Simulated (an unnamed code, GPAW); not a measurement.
# Polarisability and absorbance of two-dimensional SnSe (model structure), part 2 of 2

Wanted: the polarisability per area and the absorbance of a SnSe (model structure) sheet. The cell was made here by substitution or stacking, whether or not such a phase is known. The cell is first relaxed with the unnamed code.

GPAW 26.7.0; DFT, revPBE, plane-wave PAW (GPAW data sets), scalar-relativistic, RPA, optical limit.

So far: Starting point; Relaxation.

## 3. Ground state

The self-consistent density comes first; it also tells whether there is a gap, which decides the occupations and the need for a Drude term.

This step: DFT, revPBE, plane-wave PAW (GPAW data sets), scalar-relativistic, ground state (GPAW 26.7.0).

The cell differs from the one that the last finished run ended in (c 29.764 → 18.784 Å).

gs.py reads:

```python
from ase import Atoms
from ase.dft.bandgap import bandgap
from gpaw import GPAW, PW, FermiDirac

atoms = Atoms(['Sn', 'Sn', 'Se', 'Se'],
              cell=[[4.584294887000, 0.000000000000, 0.000000000000],
                    [0.000000000000, 4.292687214800, 0.000000000000],
                    [0.000000000000, 0.000000000000, 18.783820000000]],
              scaled_positions=[[0.904736547900, 0.000000000000, 0.574455040400],
                                [0.404736547900, 0.500000000000, 0.425544959600],
                                [0.986263452100, 0.000000000000, 0.429899567300],
                                [0.486263452100, 0.500000000000, 0.570100432700]],
              pbc=[True, True, False])
atoms.calc = GPAW(mode=PW(400), xc='revPBE', kpts={'size': (5, 5, 1), 'gamma': True},
                  occupations=FermiDirac(0.05), maxiter=150, txt='gs.txt')
print('energy (eV)', atoms.get_potential_energy())
print('Fermi level (eV)', atoms.calc.get_fermi_level())
print('valence electrons', atoms.calc.get_number_of_electrons())
print('gap (eV)', bandgap(atoms.calc, output=None)[0])
print('direct gap (eV)', bandgap(atoms.calc, direct=True, output=None)[0])
atoms.calc.write('gs.gpw')
```

On the command line:

```bash
OMP_NUM_THREADS=1 python gs.py
```

Numbers of over 12 decimals in the logs are rounded to 6 here.

What it wrote:

```text
__  _  _
 | _ |_)|_||  |
 |__||  | ||/\| - 26.7.0

Versions:
  Python: 3.12.14
  ASE:    3.29.0
  Numpy:  2.5.5
  Scipy:  1.18.1
  Libxc:  7.0.0

Input parameters:
  mode=PW(ecut=400.0),
  kpts=MonkhorstPack(size=(5, 5, 1), gamma=True),
  maxiter=150,
  occupations=Occupations(name='fermi-dirac', width=0.05, fixmagmom=False),
  xc=XC(name='revPBE')

Diagonalizing LCAO Hamiltonian
Converting LCAO to pw mode
    .----------.
   /|          |
  / |          |
 *  |          |
 |  |          |
 |  |          |
 |  |          |
 |  |          |
 |  |          |
 |  |          |
 |  |          |
 |  |   Se     |
 |  |          |
 |  |      Sn  |
 |  |          |
 |  |  Sn      |
 |  |       Se |
 |  |          |
 |  |          |
 |  |          |
 |  |          |
 |  |          |
 |  |          |
 |  .----------.
 | /          /
 |/          /
 *----------*

Atoms  # Å, Bohr magnetons
|   | symbol |        x |        y |         z |    initial magnetic moments |
| 0 |     Sn | 4.147579 | 0.000000 | 10.790460 | ( 0.0000,  0.0000,  0.0000) |
| 1 |     Sn | 1.855432 | 2.146344 |  7.993360 | ( 0.0000,  0.0000,  0.0000) |
| 2 |     Se | 4.521323 | 0.000000 |  8.075156 | ( 0.0000,  0.0000,  0.0000) |
| 3 |     Se | 2.229175 | 2.146344 | 10.708664 | ( 0.0000,  0.0000,  0.0000) |

Unit cell  # Å
| periodic |        x |        y |         z |   lengths |    angles |
|      yes | 4.584295 | 0.000000 |  0.000000 |  4.584295 | 90.000000 |
|      yes | 0.000000 | 4.292687 |  0.000000 |  4.292687 | 90.000000 |
|       no | 0.000000 | 0.000000 | 18.783820 | 18.783820 | 90.000000 |

Number of symmetries: 2
Symmetry operations  # r_c * U_cc + t_c -> r_c
|   | kind |            matrix            |
| 0 |  E   |  1, 0, 0,  0, 1, 0,  0, 0, 1 |
| 1 |  σ   |  1, 0, 0,  0,-1, 0,  0, 0, 1 |

BZ-sampling:
  Number of BZ points: 25
  Number of IBZ points: 9

  Monkhorst-Pack size: [5, 5, 1]
  Monkhorst-Pack shift: [0, 0, 0]

K-points  # in reciprocal-cell coordinates
|   |                                coordinates |     weight |
| 0 | (  0.00000000,   0.00000000,   0.00000000) | 0.04000000 |
| 1 | (  0.00000000,   0.20000000,   0.00000000) | 0.08000000 |
| 2 | (  0.00000000,   0.40000000,   0.00000000) | 0.08000000 |
| 3 | (  0.20000000,   0.00000000,   0.00000000) | 0.08000000 |
| 4 | (  0.20000000,   0.20000000,   0.00000000) | 0.16000000 |
| 5 | (  0.20000000,   0.40000000,   0.00000000) | 0.16000000 |
| 6 | (  0.40000000,   0.00000000,   0.00000000) | 0.08000000 |
| 7 | (  0.40000000,   0.20000000,   0.00000000) | 0.16000000 |
| 8 | (  0.40000000,   0.40000000,   0.00000000) | 0.16000000 |

Plane wave coefficients: 6752
Cutoff: 400.0 eV

Spin-components: 1 (collinear spins)
Bands:           26
Projectors:      22
Spin-degeneracy: 2
Datatype:        complex128

Parallelization:
  kpt:    1
  domain: 1
  band:   1

Density:
  Valence electrons: 40.0
  Components: 1
  Grid points: [24 20 90]
  Charge: 0.0  # |e|

Potential:
  Grid points: [24 20 90]

species:
  Sn:
    name:    Tin
    id:
    Z:       50.0
    valence: 14
    core:    36
    charge:  0.0  # [|e|]
    compensation charges:
      type: gauss
      rc: 0.38  # [Å]
      lmax: 2
    cutoffs:
      filter: 2.23  # [Å]
      core: 2.35  # [Å]
    projectors
    | kind |    occ | energy [eV] | rcut [Å] |
    |   5s |  2.000 |     -10.469 |    1.201 |
    |   5p |  2.000 |      -3.642 |    1.270 |
    |   4d | 10.000 |     -25.826 |    1.185 |
    |    s |        |      16.742 |    1.201 |
    |    p |        |      23.569 |    1.270 |
    |    d |        |       1.385 |    1.185 |

    Using partial waves for Sn as LCAO basis

  Se:
    name:    Selenium
    id:
    Z:       34.0
    valence: 6
    core:    28
    charge:  0.0  # [|e|]
    compensation charges:
      type: gauss
      rc: 0.27  # [Å]
      lmax: 2
    cutoffs:
      filter: 1.77  # [Å]
      core: 2.67  # [Å]
    projectors
    | kind |    occ | energy [eV] | rcut [Å] |
    |   4s |  2.000 |     -17.218 |    0.847 |
    |   4p |  4.000 |      -6.473 |    1.005 |
    |    s |        |       9.994 |    0.847 |
    |    p |        |      20.738 |    1.005 |
    |    d |        |       0.000 |    0.847 |

    Using partial waves for Se as LCAO basis

Reference energy: -468250.423968  # eV

eigensolver:
  PPCG
  Converge bands: occupied
  niter=2

density mixing:
  MSR1-Mixer
  Pratt-step length: 0.05
  Maximum mixing coefficient: 0.75
  Old densities: 10
  SVD Regularization: 0.005
  Good broyden scale: 1.0
  Trust region scale: 1.0
  Backstep threshold: 4.0
  History deletion threshold: 6.0
  Fourier metric: weight=20.0, sigma=0.015

occupation numbers:
  Fermi-Dirac:
    width: 0.0500  # eV

poisson solver:
  ecut: 3200.0  # eV

xc functional:
  name: revPBE with 2 nearest neighbor stencil

convergence criteria:
- Maximum [total energy] change in last 3 cyles: 0.0005 eV / valence electron
- Maximum integral of absolute [dens]ity change: 0.0001 electrons / valence electron
- Maximum integral of absolute [eigenst]ate change: 4e-08 eV^2 / valence electron
maximum number of iterations: 150

SCF iterations
|iter     |      energy | eigst |  dens |
|iter:   1||  -15.780879 | -0.18 |       |
|iter:   2||  -15.684214 | -1.96 | -1.24 |
|iter:   3||  -15.370216 | -1.85 | -1.29 |
|iter:   4||  -15.374657 | -2.80 | -1.80 |
|iter:   5||  -15.375785c| -3.37 | -2.22 |
|iter:   6||  -15.375669c| -4.10 | -2.66 |
|iter:   7||  -15.375726c| -5.39 | -3.25 |
|iter:   8||  -15.375732c| -6.29 | -3.80 |
|iter:   9||  -15.375732c| -7.17 | -4.51c|
|iter:  10||  -15.375732c| -7.54c| -5.13c|

Converged in 10 steps
Energy contributions relative to reference atoms: (reference = -468250.423968)

Energy contributions:
  Kinetic:          25.284243
  Coulomb:         -27.018430
  Zero:              0.027819
  External:          0.000000
  Xc:              -13.669363
  Entropy:          -0.000002
  Spinorbit:         0.000000
  ----------------------------
  Free energy:     -15.375733
  Extrapolated:    -15.375732

dipole moment: (23.948785, -30.311715, 0.000159)  # |e|*Ang

Fermi level: -0.893
Eigenvalues  # (at kpt = [0.000, 0.000, 0.000])
| band index |      eig [eV] | occ [0-2] |
|          0 |       -22.671 |     2.000 |
|        ... |               |           |
|         12 |        -7.704 |     2.000 |
|         13 |        -6.598 |     2.000 |
|         14 |        -4.776 |     2.000 |
|         15 |        -4.348 |     2.000 |
|         16 |        -4.216 |     2.000 |
|         17 |        -3.093 |     2.000 |
|         18 |        -3.080 |     2.000 |
|         19 |        -1.935 |     2.000 |
|         20 |         0.207 |     0.000 |
|         21 |         1.634 |     0.000 |
|         22 |         2.037 |     0.000 |
|         23 |         2.365 |     0.000 |
|         24 |         2.594 |     0.000 |
|         25 |         3.142 |     0.000 |

Gap: 1.184 eV
Transition (v -> c):
  (s=0, k=6, n=19, [0.40, 0.00, 0.00]) -> (s=0, k=2, n=20, [0.00, 0.40, 0.00])
Direct/indirect transitions are different
Direct gap: 1.219 eV
Transition at: (s=0, k=6, n=19, [0.40, 0.00, 0.00])
vacuum-level: 2.972  # V

--- standard output ---
energy (eV) -15.375732
Fermi level (eV) -0.892747
valence electrons 40.0
gap (eV) 1.184165
direct gap (eV) 1.219025
```

This step gave:

* energy: -15.38 eV
* Fermi energy: -0.8927 eV
* gap on the k-mesh: 1.184 eV
* direct gap on the mesh: 1.219 eV
* electrons: 40

There is a gap, 1.18 eV on this mesh (points off the mesh can give less), so no carriers' term is needed.

## 4. Bands for the response

The response needs many more empty bands than the density does.

This step: DFT, revPBE, plane-wave PAW (GPAW data sets), scalar-relativistic, bands at fixed density (GPAW 26.7.0).

nscf.py reads:

```python
from ase.dft.bandgap import bandgap
from gpaw import GPAW, FermiDirac

calc = GPAW('gs.gpw').fixed_density(kpts={'size': (12, 13, 1), 'gamma': True}, nbands=81, convergence={'bands': 75},
                                    occupations=FermiDirac(0.001), txt='nscf.txt')
print('gap (eV)', bandgap(calc, output=None)[0])
print('direct gap (eV)', bandgap(calc, direct=True, output=None)[0])
print('top band over the Fermi level (eV)', min(calc.get_eigenvalues(kpt=k)[74] for k in range(len(calc.get_ibz_k_points()))) - calc.get_fermi_level())
calc.write('full.gpw', mode='all')
```

On the command line:

```bash
OMP_NUM_THREADS=1 python nscf.py
```

What it wrote:

```text
Diagonalizing LCAO Hamiltonian
Converting LCAO to pw mode
convergence criteria:
- Maximum integral of absolute [eigenst]ate change: 4e-08 eV^2 / valence electron
maximum number of iterations: 150

SCF iterations
|iter     |      energy | eigst |  dens |
|iter:   1||             | +3.45 |       |
|iter:   2||             | +2.12 |       |
|iter:   3||             | +1.36 |       |
|iter:   4||             | +0.52 |       |
|iter:   5||             | -0.14 |       |
|iter:   6||             | -0.67 |       |
|iter:   7||             | -1.23 |       |
|iter:   8||             | -1.71 |       |
|iter:   9||             | -2.24 |       |
|iter:  10||             | -2.73 |       |
|iter:  11||             | -3.26 |       |
|iter:  12||             | -3.73 |       |
|iter:  13||             | -4.23 |       |
|iter:  14||             | -4.66 |       |
|iter:  15||             | -5.10 |       |
|iter:  16||             | -5.51 |       |
|iter:  17||             | -5.94 |       |
|iter:  18||             | -6.32 |       |
|iter:  19||             | -6.70 |       |
|iter:  20||             | -7.02 |       |
|iter:  21||             | -7.32 |       |
|iter:  22||             | -7.61c|       |
SCF steps: 22
  __  _  _
 | _ |_)|_||  |
 |__||  | ||/\| - 26.7.0

Versions:
  Python: 3.12.14
  ASE:    3.29.0
  Numpy:  2.5.5
  Scipy:  1.18.1
  Libxc:  7.0.0

Input parameters:
  mode=PW(ecut=400.0),
  convergence={'bands': 75},
  gpts=array([24, 20, 90]),
  kpts=MonkhorstPack(size=(12, 13, 1), gamma=True),
  maxiter=150,
  nbands=81,
  occupations=Occupations(name='fermi-dirac', width=0.001, fixmagmom=False),
  parallel={},
  xc=XC(name='revPBE')

--- standard output ---
gap (eV) 1.215113
direct gap (eV) 1.215113
top band over the Fermi level (eV) 15.935773
```

Numbers from this step:

- gap on the k-mesh: 1.215 eV
- direct gap on the mesh: 1.215 eV

## 5. Dielectric function, RPA

Transitions between filled and empty bands, summed over the zone, give the optical response, so mesh, band count and broadening shape it.

The induced potential is part of this response.

This step: DFT, revPBE, plane-wave PAW (GPAW data sets), scalar-relativistic, RPA, optical limit (GPAW 26.7.0).

df.py reads:

```python
from gpaw.response.df import DielectricFunction

df = DielectricFunction('full.gpw', frequencies={'type': 'nonlinear', 'domega0': 0.03, 'omega2': 8},
                        ecut=30,
                        eta=0.1,
                        nbands=75,
                        truncation='2D',
                        txt='df.txt')
for direction in ['x', 'y', 'z']:
    df.get_polarizability(xc='RPA', direction=direction, filename=f'df_{direction}.csv')
```

On the command line:

```bash
OMP_NUM_THREADS=1 python df.py
```

What it wrote:

```text
Using integrator: PointIntegrator
NonLinearFrequencyDescriptor(from 0.000 to 39.955 eV, 435 points)
Nonperiodic BCs:  [False False  True]
Using integrator: PointIntegrator
NonLinearFrequencyDescriptor(from 0.000 to 39.955 eV, 435 points)
Nonperiodic BCs:  [False False  True]

Calculating chi0 body with:
    Ground state adapter containing:
    Number of spins: 1
    Number of kpoints: 156
    Number of irreducible kpoints: 49
    Number of completely occupied states: 20
    Number of partially occupied states: 20

    Linear response parametrization:
    q_c: [0.0, 0.0, 0.0]
    Number of frequency points: 435
    Planewave cutoff: 30.0
    Number of bands: 75
    Number of planewaves: 127
    Broadening (eta): 0.1

Integrating chi0 body.

Symmetries of q_c:
    Direct symmetries (Uq -> q): 2
    Indirect symmetries (TUq -> q): 2
In total 4 allowed symmetries.

49 groups of equivalent kpoints. 68.589744% reduction.

Integral kind: spectral function

Calculating chi0 optical extensions with:
    Ground state adapter containing:
    Number of spins: 1
    Number of kpoints: 156
    Number of irreducible kpoints: 49
    Number of completely occupied states: 20
    Number of partially occupied states: 20

    Linear response parametrization:
    Number of frequency points: 435
    Planewave cutoff: 30.0
    Number of bands: 75
    Number of planewaves: 127
    Broadening (eta): 0.1
Integrating chi0 head and wings.

Symmetries of q_c:
    Direct symmetries (Uq -> q): 2
    Indirect symmetries (TUq -> q): 2
In total 4 allowed symmetries.

49 groups of equivalent kpoints. 68.589744% reduction.

Integral kind: spectral function wings
```

This step gave:

| Quantity | Value |
| --- | --- |
| static polarisability along x | 7.029 Å |

The absorbance of the free sheet has structure finer than the step of the table below, so its rows give means over 0.5 eV, whole bins alone (the curve runs from 0 to 15.9 eV). Peaks (eV: height): E ∥ x 2.21: 16.1, 2.78: 16.1, 3.22: 16.1, 7.91: 6.86; E ∥ y 2.21: 19.2, 2.82: 18.3, 7.91: 6.81.

Sum at mesh points, not converged in k; values under the direct gap are tails of Lorentzian lines. Table of absorbance of the free sheet by photon energy; means over each step:

| photon energy (eV) | E ∥ x (%) | E ∥ y (%) |
| --- | --- | --- |
| 0.5 | 0.0623 | 0.0496 |
| 1.0 | 1.03 | 0.308 |
| 1.5 | 3.17 | 3.81 |
| 2.0 | 9.99 | 11.8 |
| 2.5 | 14.4 | 15.6 |
| 3.0 | 14.9 | 15.4 |
| 3.5 | 13.2 | 12.9 |
| 4.0 | 9.15 | 9.47 |
| 4.5 | 8.30 | 8.21 |
| 5.0 | 6.40 | 6.73 |
| 5.5 | 5.57 | 6.10 |
| 6.0 | 5.43 | 6.22 |
| 6.5 | 5.05 | 5.67 |
| 7.0 | 5.20 | 5.16 |
| 7.5 | 4.46 | 4.70 |
| 8.0 | 6.08 | 6.04 |
| 8.5 | 5.73 | 6.08 |
| 9.0 | 5.38 | 5.33 |
| 9.5 | 4.70 | 4.21 |
| 10.0 | 4.96 | 4.02 |
| 10.5 | 4.97 | 3.90 |
| 11.0 | 4.86 | 3.97 |
| 11.5 | 4.54 | 3.89 |
| 12.0 | 4.17 | 3.63 |
| 12.5 | 3.32 | 3.03 |
| 13.0 | 2.97 | 2.55 |
| 13.5 | 2.37 | 2.19 |
| 14.0 | 2.15 | 2.00 |
| 14.5 | 2.02 | 2.03 |
| 15.0 | 1.85 | 1.82 |
| 15.5 | 1.87 | 1.85 |

The Im polarisability per area has structure finer than the step of the table below, so its rows give means over 0.5 eV, whole bins alone (the curve runs from 0 to 15.9 eV). Peaks (eV: height): E ∥ x 1.21: 3.90, 2.21: 13.8, 2.59: 11.2; E ∥ y 2.21: 17.2, 2.82: 12.6; E ∥ z 7.97: 0.283.

Sum at mesh points, not converged in k; values under the direct gap are tails of Lorentzian lines. The Im polarisability per area by photon energy; means over each step:

| photon energy (eV) | E ∥ x (Å) | E ∥ y (Å) | E ∥ z (Å) |
| --- | --- | --- | --- |
| 0.5 | 0.175 | 0.141 | 3.0e-4 |
| 1.0 | 1.49 | 0.462 | 6.4e-4 |
| 1.5 | 3.36 | 4.00 | 0.00131 |
| 2.0 | 8.74 | 10.6 | 0.00312 |
| 2.5 | 10.7 | 11.8 | 0.00825 |
| 3.0 | 9.27 | 9.75 | 0.0155 |
| 3.5 | 7.03 | 6.77 | 0.0172 |
| 4.0 | 3.98 | 4.14 | 0.0202 |
| 4.5 | 3.17 | 3.14 | 0.0258 |
| 5.0 | 2.16 | 2.28 | 0.0371 |
| 5.5 | 1.69 | 1.86 | 0.0507 |
| 6.0 | 1.50 | 1.74 | 0.0535 |
| 6.5 | 1.29 | 1.46 | 0.0621 |
| 7.0 | 1.23 | 1.22 | 0.0751 |
| 7.5 | 0.979 | 1.03 | 0.161 |
| 8.0 | 1.27 | 1.27 | 0.251 |
| 8.5 | 1.12 | 1.20 | 0.137 |
| 9.0 | 0.995 | 0.986 | 0.166 |
| 9.5 | 0.816 | 0.728 | 0.141 |
| 10.0 | 0.821 | 0.659 | 0.150 |
| 10.5 | 0.783 | 0.608 | 0.201 |
| 11.0 | 0.731 | 0.591 | 0.229 |
| 11.5 | 0.650 | 0.553 | 0.262 |
| 12.0 | 0.570 | 0.494 | 0.331 |
| 12.5 | 0.433 | 0.394 | 0.357 |
| 13.0 | 0.371 | 0.316 | 0.401 |
| 13.5 | 0.282 | 0.261 | 0.522 |
| 14.0 | 0.247 | 0.229 | 0.658 |
| 14.5 | 0.224 | 0.225 | 0.809 |
| 15.0 | 0.198 | 0.195 | 1.00 |
| 15.5 | 0.193 | 0.191 | 1.14 |

## 6. Outcome

* static polarisability along x: 7.03 Å

At this level (revPBE, RPA) the SnSe sheet has a static in-plane polarisability of 7.03 Å and absorbs 15.7 % of green light at normal incidence (E ∥ x). On the mesh the gap is 1.22 eV and the least direct gap 1.22 eV. Excitons and phonon-assisted transitions are missing; revPBE gaps are as a rule too small, which pulls the onset down and the polarisability up. Spin-orbit coupling is left out although heavy atoms are present. The curves end at 16 eV, about where the summed bands run out. GPAW gives the polarisability directly, with the Coulomb interaction cut off across the sheet. The sum runs over mesh points 0.11 Å⁻¹ apart with no interpolation, so peaks are partly noise of the mesh; over so small a direct gap single mesh points weigh heavily, so ε∞, n and their changes from run to run can be far off.

[Machine, clock and banner lines and Python warnings are left out of the logs.]

[Logs are printed without paths, hosts, clocks, repeated set-up lines and the standing remarks that a program may print on its own settings, such as how far it seeks lower states.]

[Hosts, paths, dates, database ids (printed as entryN), source tags and the programs' standing remarks are cut or masked in the printed files.]
